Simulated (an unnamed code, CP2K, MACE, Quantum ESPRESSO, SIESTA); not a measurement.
**Structure and levels of amorphous ZrO2 at 4.89 g/cm³ (84 atoms) across programs**

What does relaxation change in amorphous ZrO2 at 4.89 g/cm³ (84 atoms), and how far do other programs agree with plane waves on the relaxed cell?

All numbers are calculated, not measured.

### Step 1. The structure

The cell holds 84 atoms (28 Zr and 56 O), with edges of 10.54, 10.54 and 10.54 Å. Recipe: 84 atoms (28 Zr, 56 O) placed at random at 4.89 g/cm³, melted at 5000 K for 10 ps at fixed volume with the Morse and Coulomb pair potential with partial charges (Pedone, Malavasi, Menziani, Cormack and Segre, J. Phys. Chem. B 110, 11780 (2006)). Quenched from 5000 K to 300 K at 50 K/ps and fixed volume, held 5 ps, then minimised at fixed cell. Then the atoms were relaxed with MACE MP-0b3 medium in the fixed cell. Then the atoms were relaxed with CP2K double zeta, PBE.

### Step 2. The relaxation

CP2K double zeta (DZVP-MOLOPT-SR, GTH-PBE potentials, 480 Ry; k-points Γ) took 37 geometry steps and reached its thresholds. It started from the geometry that MACE MP-0b3 medium had relaxed.

|  | before | after |
| --- | --- | --- |
| energy (meV/atom) | 0 | -5.7 |
| Zr-O bonds under 2.88 Å | 169 at 2.164 Å | 169 at 2.160 Å |

Atoms moved by 0.07 Å r.m.s. and 0.23 Å at most, with the common shift taken off.

### Step 3. Local order after relaxation

Density 4.89 g/cm³, 13.95 Å³ an atom.

Pair distribution functions g(r), in bins of 0.1 Å:

| r (Å) | total | O-O | O-Zr | Zr-Zr |
| --- | --- | --- | --- | --- |
| 1.85 | 0.00 | 0.00 | 0.00 | 0.00 |
| 1.95 | 0.41 | 0.00 | 0.93 | 0.00 |
| 2.05 | 3.01 | 0.00 | 6.78 | 0.00 |
| 2.15 | 4.32 | 0.00 | 9.72 | 0.00 |
| 2.25 | 1.15 | 0.00 | 2.60 | 0.00 |
| 2.35 | 0.29 | 0.00 | 0.66 | 0.00 |
| 2.45 | 0.27 | 0.00 | 0.60 | 0.00 |
| 2.55 | 0.77 | 1.55 | 0.18 | 0.00 |
| 2.65 | 0.83 | 1.70 | 0.17 | 0.00 |
| 2.75 | 0.91 | 1.98 | 0.08 | 0.00 |
| 2.85 | 0.92 | 1.99 | 0.07 | 0.00 |
| 2.95 | 1.40 | 3.08 | 0.07 | 0.00 |
| 3.05 | 1.11 | 2.42 | 0.00 | 0.25 |
| 3.15 | 1.07 | 2.16 | 0.24 | 0.00 |
| 3.25 | 0.83 | 1.18 | 0.34 | 1.35 |
| 3.35 | 1.13 | 1.33 | 0.26 | 3.80 |
| 3.45 | 0.82 | 0.90 | 0.50 | 1.81 |
| 3.55 | 0.63 | 0.52 | 0.38 | 2.09 |
| 3.65 | 1.17 | 1.02 | 1.11 | 1.97 |
| 3.75 | 0.93 | 0.56 | 0.76 | 3.06 |
| 3.85 | 0.91 | 0.48 | 0.92 | 2.57 |
| 3.95 | 1.17 | 0.80 | 1.22 | 2.44 |
| 4.05 | 1.05 | 0.72 | 1.26 | 1.45 |
| 4.15 | 1.09 | 1.07 | 1.21 | 0.70 |
| 4.25 | 0.90 | 0.76 | 1.16 | 0.40 |
| 4.35 | 0.97 | 0.72 | 1.32 | 0.50 |
| 4.45 | 0.81 | 0.42 | 1.32 | 0.36 |
| 4.55 | 0.98 | 0.60 | 1.52 | 0.34 |
| 4.65 | 0.99 | 0.63 | 1.49 | 0.44 |
| 4.75 | 1.13 | 0.71 | 1.64 | 0.73 |
| 4.85 | 1.03 | 0.68 | 1.46 | 0.71 |
| 4.95 | 0.97 | 0.80 | 1.26 | 0.48 |
| 5.05 | 1.06 | 1.08 | 1.12 | 0.74 |
| 5.15 | 0.97 | 1.14 | 0.74 | 1.17 |
| 5.25 | 1.15 | 1.47 | 0.86 | 1.04 |

Bonds by pair of elements; cutoffs follow the first minimum of g(r), held within bounds set by covalent radii, and pairs that aren't listed don't count as bonded:

| pair A-B | cutoff (Å) | bonds | mean length (Å) | spread (Å) | shortest (Å) | B about A | A about B |
| --- | --- | --- | --- | --- | --- | --- | --- |
| O-Zr | 2.88 | 169 | 2.16 | 0.14 | 1.93 | 3.02 | 6.04 |

How many atoms have how many bonded neighbours:

| element | mean | 2 | 3 | 4 | 5 | 6 | 7 |
| --- | --- | --- | --- | --- | --- | --- | --- |
| O | 3.02 | 4 | 47 | 5 | 0 | 0 | 0 |
| Zr | 6.04 | 0 | 0 | 0 | 2 | 23 | 3 |

Bond angles, per cent of each kind in bins of 5°:

| angle (°) | O-Zr-O | Zr-O-Zr |
| --- | --- | --- |
| 60–65 | 0.7 | 0.0 |
| 65–70 | 3.3 | 0.0 |
| 70–75 | 9.3 | 0.0 |
| 75–80 | 10.7 | 0.0 |
| 80–85 | 8.6 | 0.0 |
| 85–90 | 9.8 | 1.7 |
| 90–95 | 9.1 | 4.6 |
| 95–100 | 8.6 | 11.4 |
| 100–105 | 4.2 | 16.6 |
| 105–110 | 4.7 | 12.0 |
| 110–115 | 3.0 | 4.6 |
| 115–120 | 2.8 | 5.1 |
| 120–125 | 1.9 | 11.4 |
| 125–130 | 1.2 | 9.1 |
| 130–135 | 2.6 | 8.0 |
| 135–140 | 2.3 | 4.0 |
| 140–145 | 2.8 | 3.4 |
| 145–150 | 2.8 | 3.4 |
| 150–155 | 3.5 | 1.7 |
| 155–160 | 2.1 | 1.1 |
| 160–165 | 2.6 | 1.1 |
| 165–170 | 1.6 | 0.0 |
| 170–175 | 1.2 | 0.0 |
| 175–180 | 0.5 | 0.6 |

Bond angles (no mean is given where the spread exceeds 20°):

| angle | count | mean (°) | spread (°) |
| --- | --- | --- | --- |
| O-Zr-O | 428 | - | - |
| Zr-O-Zr | 175 | 117 | 17.8 |

Bond length by coordination (bonds to H left out):

| element | coordination | atoms | mean bond length (Å) |
| --- | --- | --- | --- |
| O | 2 | 4 | 2.00 |
| O | 3 | 47 | 2.15 |
| O | 4 | 5 | 2.30 |
| Zr | 5 | 2 | 2.07 |
| Zr | 6 | 23 | 2.15 |
| Zr | 7 | 3 | 2.24 |

For some of the pairs, g(r) has its first main peak near 3.0 Å (O-O), 2.1 Å (O-Zr) and 3.4 Å (Zr-Zr). By these cutoffs 84 % of O atoms have 3 and 82 % of Zr atoms have 6 bonded neighbours. Bonds at O atoms with 2 neighbours average 2.00 Å, against 2.30 Å at those with 4.

### Step 4. The plane-wave reference

Quantum ESPRESSO 7.5: Kohn-Sham DFT, PBE, SSSP efficiency 1.3.0 pseudopotentials, plane waves. Its input for the relaxed cell:

```
&control
  calculation = 'scf'
  pseudo_dir = './pseudo'
  outdir = './tmp'
  disk_io = 'none'
  tprnfor = .true.
  tstress = .true.
/
&system
  ibrav = 0
  nat = 84
  ntyp = 2
  ecutwfc = 60
  ecutrho = 480
  nosym = .true.
  occupations = 'smearing'
  smearing = 'fd'
  degauss = 0.003675
/
&electrons
  conv_thr = 4.2e-07
  electron_maxstep = 100
  mixing_beta = 0.4
  mixing_mode = 'plain'
  diagonalization = 'david'
/
ATOMIC_SPECIES
Zr 91.224 Zr.upf
O 15.999 O.upf
CELL_PARAMETERS angstrom
10.54360 0.00000 0.00000
0.00000 10.54360 0.00000
0.00000 0.00000 10.54360
ATOMIC_POSITIONS crystal
Zr 0.67020 0.27798 0.32088
Zr 0.97695 0.69524 0.91266
Zr 0.03608 0.07453 0.38982
[... 79 atom lines left out ...]
O 0.38126 0.68522 0.26950
O 0.59767 0.57700 0.54070
K_POINTS gamma
```

Run time: 4.4 min. Hardware: 4 MPI ranks of Arm Neoverse V2, shared host; peak memory 4 GiB.

### Step 5. All levels at this geometry

CPU times are from a shared host and are rough.

```
                level                    basis or training data  k-points  own r.m.s. force (meV/Å)  difference from the reference (meV/Å)  pressure (GPa)  Kohn-Sham gap (eV)  CPU time  memory (GiB)
              QE, PBE   plane waves, SSSP efficiency, 60/480 Ry         Γ                        59                                      -           -4.78                3.54    18 min           4.0
CP2K triple zeta, PBE     TZV2P-UZH, GTH-PBE potentials, 600 Ry         Γ                        78                                     54           -2.86                3.60         -             -
      SIESTA DZP, PBE  DZP orbitals, shift 0.01 Ry, mesh 400 Ry         Γ                       150                                    143           -2.42                3.31         -             -
   MACE MP-0b3 medium        trained on PBE(+U) plane-wave data         -                       163                                    153           -0.89                   -         -             -
```

The gap is the spacing of the highest filled and lowest empty Kohn-Sham level on the mesh; a dash marks partly filled levels, a spacing under 0.15 eV or a method without such levels.

### Step 6. Outcome

Relaxation in the fixed cell lowers the energy by 6 meV/atom at its own level and moves atoms by up to 0.23 Å. The reference finds an r.m.s. force of 59 meV/Å there and a pressure of -4.78 GPa, at a geometry that CP2K double zeta made. Forces differ from the reference's by 54 meV/Å (CP2K triple zeta, PBE), 143 meV/Å (SIESTA DZP, PBE) and 153 meV/Å (MACE MP-0b3 medium).

CP2K double zeta is at its own minimum here, so the reference's force is itself a measure of how the two differ. Pressures lie +3.9 GPa (MACE MP-0b3 medium), +1.9 GPa (CP2K triple zeta, PBE) and +2.4 GPa (SIESTA DZP, PBE) from the reference's. The highest filled and lowest empty levels lie 3.54 eV apart in the reference, against 3.60 eV in CP2K triple zeta, PBE and 3.31 eV in SIESTA DZP, PBE. By these cutoffs 84 % of O atoms have 3 and 82 % of Zr atoms have 6 bonded neighbours.

**Limits.** The density was set by the recipe and held. One sample of a disordered cell; defect or tail levels can set the gap. Gaps are read on the mesh, which holds the band edges only if they fold onto it, and semilocal functionals tend to put them under measured ones. The quench rate of 50 K/ps is many orders above laboratory rates, so the cell is likely richer in defects and strain than a real sample. The reference samples only Γ, in a cell whose shortest periodic width is 11 Å. The plane-wave runs aren't exact: their cutoffs and mesh weren't converged further here. SIESTA's automatically made basis is far from complete, and its potentials were converted by us (checked for H, C, O, Si, Ge and Ca alone). Where levels are smeared, the DFT runs use Fermi–Dirac occupations at 580 K (0.05 eV), and energies are free energies.

[Logs are printed without paths, hosts, clocks, repeated set-up lines and the standing remarks that a program may print on its own settings, such as how far it seeks lower states.]

[Hosts, paths, dates, database ids (printed as entryN), source tags and the programs' standing remarks are cut or masked in the printed files.]
